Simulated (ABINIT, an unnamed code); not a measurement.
# How the form of the self-energy moves the gap of LiBr (Fm-3m), part 2 of 2

Aim: compare treatments of exchange, screening and correlation for the gap of LiBr (Fm-3m).

ABINIT 10.8.3.22 (patched build); PBE and many-body steps on it, plane waves. Known limits of the many-body steps: not at the basis limit; no spin-orbit coupling; coarse k mesh.

So far. Step 6 (G0W0, von der Linden-Horsch plasmon pole): Against G0W0 in ABINIT (4×4×4 mesh, 55 bands, screening to 141.5 eV, Godby-Needs plasmon pole), the gap moves by +0.069 eV. Step 7 (One-shot COHSEX): Against G0W0 in ABINIT (4×4×4 mesh, 55 bands, screening to 141.5 eV, Godby-Needs plasmon pole), the gap moves by +1.261 eV.

### Step 8. One-shot Hartree-Fock

This step: one-shot Hartree-Fock on PBE, plane waves, norm-conserving pseudopotentials.

File run.abi:

```
acell 3*1.0 Angstrom
rprim 
  0.000000000000 2.750650000000 2.750650000000
  2.750650000000 0.000000000000 2.750650000000
  2.750650000000 2.750650000000 0.000000000000
ntypat 2
znucl 3 35
natom 2
typat 1 2
xred 
  0.000000000000 0.000000000000 0.000000000000
  0.500000000000 0.500000000000 0.500000000000
pp_dirpath "pseudos"
pseudos "Li.upf, Br.upf"
ecut 33
ngkpt 4 4 4
nshiftk 1
shiftk 0 0 0
kptopt 1
chksymbreak 0
istwfk *1
occopt 1
irdwfk 1
optdriver 4
nband 9
gwcalctyp 5
ecutsigx 33
symsigma 1
nkptgw 1
kptgw 
  0.0000000000 0.0000000000 0.0000000000
bdgw 
  3 9
ixc_sigma 40
fftgw 31
indata_prefix "in"
outdata_prefix "out"
tmpdata_prefix "tmp"
```

Started as:

```sh
> abinit run.abi > log
```

Numbers of over 12 decimals in the logs are rounded to 6 here.

Output:

```text
.Version 10.8.3.22 of ABINIT. v10.8.2 released Aug 2026.

 Symmetries : space group Fm -3 m (#225); Bravais cF (face-center cubic)
[... echo of the input left out ...]
== DATASET  1 ==================================================================
-   mpi_nproc: 1, omp_nthreads: -1 (-1 if OMP is not activated)

--- !DatasetInfo
iteration_state: {dtset: 1, }
dimensions: {natom: 2, nkpt: 8, mband: 9, nsppol: 1, nspinor: 1, nspden: 1, mpw: 2637, }
cutoff_energies: {ecut:  33.0, pawecutdg:  -1.0, }
[...]
7  11.140  -8.410  -3.721   0.000   1.000   0.000  -3.721   4.690  15.830
        8  11.140  -8.410  -3.721   0.000   1.000   0.000  -3.721   4.690  15.830
        9  11.140  -8.410  -3.721   0.000   1.000   0.000  -3.721   4.690  15.830

== END DATASET(S) ==============================================================
================================================================================

 -outvars: echo values of variables after computation  --------
           etotal      0.0000000000E+00
            nband           9
             nkpt           8
          spgroup         225
 [... the other variables as echoed above ...]

 Calculation completed.
```

Numbers from this step:

```
quasiparticle gap on the points computed              : 12.71 eV
starting gap on the mesh                              : 4.938 eV
k of the valence top                                  : 0, 0, 0
k of the conduction bottom                            : 0, 0, 0
least direct quasiparticle gap on the computed points : 12.71 eV
```

Against G0W0 in ABINIT (4×4×4 mesh, 55 bands, screening to 141.5 eV, Godby-Needs plasmon pole), the gap moves by +5.764 eV.

### Step 9. Screening, 4×4×4 mesh, 55 bands, screening to 141.5 eV

This step: RPA screening on PBE, plane waves, norm-conserving pseudopotentials.

Edit run.abi of step 8 so:

```diff
@@ -23,14 +23,14 @@
 irdwfk 1
-optdriver 4
-nband 9
-gwcalctyp 5
-ecutsigx 33
-symsigma 1
-nkptgw 1
-kptgw 
-  0.0000000000 0.0000000000 0.0000000000
-bdgw 
-  3 9
-ixc_sigma 40
-fftgw 31
+optdriver 3
+nband 55
+ecuteps 5.2
+inclvkb 2
+awtr 1
+symchi 1
+gwcalctyp 2
+nfreqre 16
+freqremax 40 eV
+nfreqim 8
+spmeth 1
+nomegasf 120
 indata_prefix "in"
```

Started as:

```sh
> abinit run.abi > log
```

Output:

```text
.Version 10.8.3.22 of ABINIT. v10.8.2 released Aug 2026.

 Symmetries : space group Fm -3 m (#225); Bravais cF (face-center cubic)
[... echo of the input left out ...]
== DATASET  1 ==================================================================
-   mpi_nproc: 1, omp_nthreads: -1 (-1 if OMP is not activated)

--- !DatasetInfo
iteration_state: {dtset: 1, }
dimensions: {natom: 2, nkpt: 8, mband: 55, nsppol: 1, nspinor: 1, nspden: 1, mpw: 2637, }
cutoff_energies: {ecut:  33.0, pawecutdg:  -1.0, }
electrons: {nelect:   1.00000000E+01, charge:   0.00000000E+00, occopt:   1.00000000E+00, tsmear:   1.00000000E-02, }

 SCREENING: Calculation of the susceptibility and dielectric matrices

 Based on a program developped by R.W. Godby, V. Olevano, G. Onida, and L. Reining.
 Incorporated in ABINIT by V. Olevano, G.-M. Rignanese, and M. Torrent.
.Using double precision arithmetic ; gwpc =  8

[... cell and pseudopotentials left out ...]
--------------------------------------------------------------------------------

 ==== K-mesh for the wavefunctions ====
 Number of points in the irreducible wedge :     8
[... list of points left out ...]
 Together with 48 symmetry operations and time-reversal symmetry
 yields    64 points in the full Brillouin Zone.

 ==== Q-mesh for the screening function ====
 Number of points in the irreducible wedge :     8
[... list of points left out ...]
 Together with 48 symmetry operations and time-reversal symmetry
 yields    64 points in the full Brillouin Zone.

 setmesh: FFT mesh size selected  =    27x   27x   27
          total number of points  =        19683

 vcoul_init : cutoff-mode = AUXILIARY_FUNCTION
 q-points for optical limit:   1
     1)      0.000010    0.000020    0.000030

- screening: taking advantage of time-reversal symmetry
- Maximum band index for partially occupied states nbvw = 5
- Remaining bands to be divided among processors   nbcw = 50
- Number of bands treated by each node ~50

 Number of electrons calculated from density =   10.0000; Expected =   10.0000
 average of density, n =  0.035601
 r_s =    1.8857
 omega_plasma =   18.2008 [eV]

 calculating chi0 at frequencies [eV] :
  1    0.000000E+00    0.000000E+00
  2    2.666667E+00    0.000000E+00
  3    5.333333E+00    0.000000E+00
[...]
23    0.000000E+00    4.635414E+01
 24    0.000000E+00    6.526714E+01

--------------------------------------------------------------------------------
  q-point number  1        q = ( 0.000000, 0.000000, 0.000000) [r.l.u.]
--------------------------------------------------------------------------------
[... chi0 elements left out ...]
  [... further frequencies ...]

 No. of calculated frequencies >  15, stop printing
 For q-point:  0.000010 0.000020 0.000030
  dielectric constant =   3.3288
  dielectric constant without local fields =   3.9431

  Average fulfillment of the sum rule on Im[epsilon] for q-point    1 :     74.73  [%]
[... wings left out ...]
  q-point number  2        q = ( 0.250000, 0.000000, 0.000000) [r.l.u.]
--------------------------------------------------------------------------------
[... chi0 elements left out ...]
  [... further frequencies ...]

 No. of calculated frequencies >  15, stop printing
  Average fulfillment of the sum rule on Im[epsilon] for q-point    2 :     87.58  [%]

 [... 6 further q-points ...]
```

Numbers from this step:

* ε∞ with local fields, on this mesh, along the program's q direction: 3.329
* the same without local fields: 3.943
* plasma frequency: 18.20 eV
* plane waves in the screening matrix: 169

### Step 10. G0W0, contour deformation

This step: G0W0 on PBE, plane waves, norm-conserving pseudopotentials.

Edit run.abi of step 9 so:

```diff
@@ -23,14 +23,14 @@
 irdwfk 1
-optdriver 3
+optdriver 4
 nband 55
+gwcalctyp 2
+ecutsigx 33
+symsigma 1
+nkptgw 1
+kptgw 
+  0.0000000000 0.0000000000 0.0000000000
+bdgw 
+  3 9
 ecuteps 5.2
-inclvkb 2
-awtr 1
-symchi 1
-gwcalctyp 2
-nfreqre 16
-freqremax 40 eV
-nfreqim 8
-spmeth 1
-nomegasf 120
+irdscr 1
 indata_prefix "in"
```

Started as:

```sh
> abinit run.abi > log
```

Output:

```text
.Version 10.8.3.22 of ABINIT. v10.8.2 released Aug 2026.

 Symmetries : space group Fm -3 m (#225); Bravais cF (face-center cubic)
[... echo of the input left out ...]
== DATASET  1 ==================================================================
-   mpi_nproc: 1, omp_nthreads: -1 (-1 if OMP is not activated)

--- !DatasetInfo
iteration_state: {dtset: 1, }
dimensions: {natom: 2, nkpt: 8, mband: 55, nsppol: 1, nspinor: 1, nspden: 1, mpw: 2637, }
cutoff_energies: {ecut:  33.0, pawecutdg:  -1.0, }
[...]
4   0.621 -13.199 -16.749   2.030   0.798  -0.253 -14.412  -1.213  -0.592
[...]
9  11.140  -8.410  -3.721  -3.533   0.822  -0.217  -7.460   0.951  12.091
        9   0.000   0.000   0.000  -0.005   0.000   0.000  -0.004  -0.004  -0.004

== END DATASET(S) ==============================================================
================================================================================

 -outvars: echo values of variables after computation  --------
           etotal      0.0000000000E+00
            nband          55
             nkpt           8
          spgroup         225
 [... the other variables as echoed above ...]

 Calculation completed.
```

Numbers from this step:

| Quantity | Value |
| --- | --- |
| G0W0 gap on the points computed | 6.93 eV |
| starting gap on the mesh | 4.938 eV |
| k of the valence top | 0, 0, 0 |
| k of the conduction bottom | 0, 0, 0 |
| least direct G0W0 gap on the computed points | 6.93 eV |

Against G0W0 in ABINIT (4×4×4 mesh, 55 bands, screening to 141.5 eV, Godby-Needs plasmon pole), the gap moves by −0.016 eV.

### Step 11. The runs together

```tsv
run	mesh	bands	screening cutoff (eV)	DFT gap (eV)	gap on the mesh (eV)	direct (eV)	ε∞ used
G0W0, Godby-Needs plasmon pole	4×4×4	55	141.5	4.938	6.946	6.946	3.32
G0W0, Hybertsen-Louie plasmon pole	4×4×4	55	141.5	4.938	7.037	7.037	3.32
G0W0, von der Linden-Horsch plasmon pole	4×4×4	55	141.5	4.938	7.015	7.015	3.32
one-shot COHSEX	4×4×4	55	141.5	4.938	8.207	8.207	3.32
one-shot Hartree-Fock	4×4×4	-	-	4.938	12.710	12.710	-
G0W0, contour deformation	4×4×4	55	141.5	4.938	6.930	6.930	3.33
```

### Step 12. Summary of results

```
G0W0, Godby-Needs plasmon pole           : 6.946 eV
G0W0, Hybertsen-Louie plasmon pole       : 7.037 eV
G0W0, von der Linden-Horsch plasmon pole : 7.015 eV
one-shot COHSEX                          : 8.207 eV
one-shot Hartree-Fock                    : 12.710 eV
G0W0, contour deformation                : 6.930 eV
known limits                             : not at the basis limit; no spin-orbit coupling; coarse k mesh
```

In words: G0W0, Hybertsen-Louie plasmon pole: +0.091 eV against G0W0, Godby-Needs plasmon pole. G0W0, von der Linden-Horsch plasmon pole: +0.069 eV against G0W0, Godby-Needs plasmon pole. One-shot COHSEX: +1.261 eV against G0W0, Godby-Needs plasmon pole. One-shot Hartree-Fock: +5.764 eV against G0W0, Godby-Needs plasmon pole. G0W0, contour deformation: −0.016 eV against G0W0, Godby-Needs plasmon pole. Bare exchange alone opens the gap to 12.71 eV; against G0W0, correlation takes back 5.76 eV. Static COHSEX lies above G0W0: it lacks the factor Z and overstates the Coulomb hole of the filled states. Bands and cutoff are finite, so the gap is not at the basis limit. The miss can reach some tenths of an eV and take either sign; the mesh is an error of its own. In the G0W0 runs levels were corrected at 1 k point alone, so a gap called «on the mesh» is the least over those, and an edge elsewhere would be missed. The 4×4×4 mesh is coarse for this cell, which bears on the long-range parts of exchange and screening. The many-body steps are scalar-relativistic: spin-orbit coupling is not in them.

[Paths, hosts, dates, memory and timing lines, banners, echoed tables and standing remarks are left out of the program output.]

[Logs are printed without paths, hosts, clocks, repeated set-up lines and the standing remarks that a program may print on its own settings, such as how far it seeks lower states.]

[Runs of the session that timed out or met a known fault of the program may be left out.]

[Hosts, paths, dates, database ids (printed as entryN), source tags and the programs' standing remarks are cut or masked in the printed files.]

[G0W0 gaps are taken among the corrected bands and points alone; a level outside them can change the order at an edge.]

[Where the unnamed code stands beside ABINIT at settings called matched, ABINIT's density can come from a denser mesh and the files from another edition; pairs whose starting gaps differed by over 0.03 eV were left out, so agreement reads better than it is.]
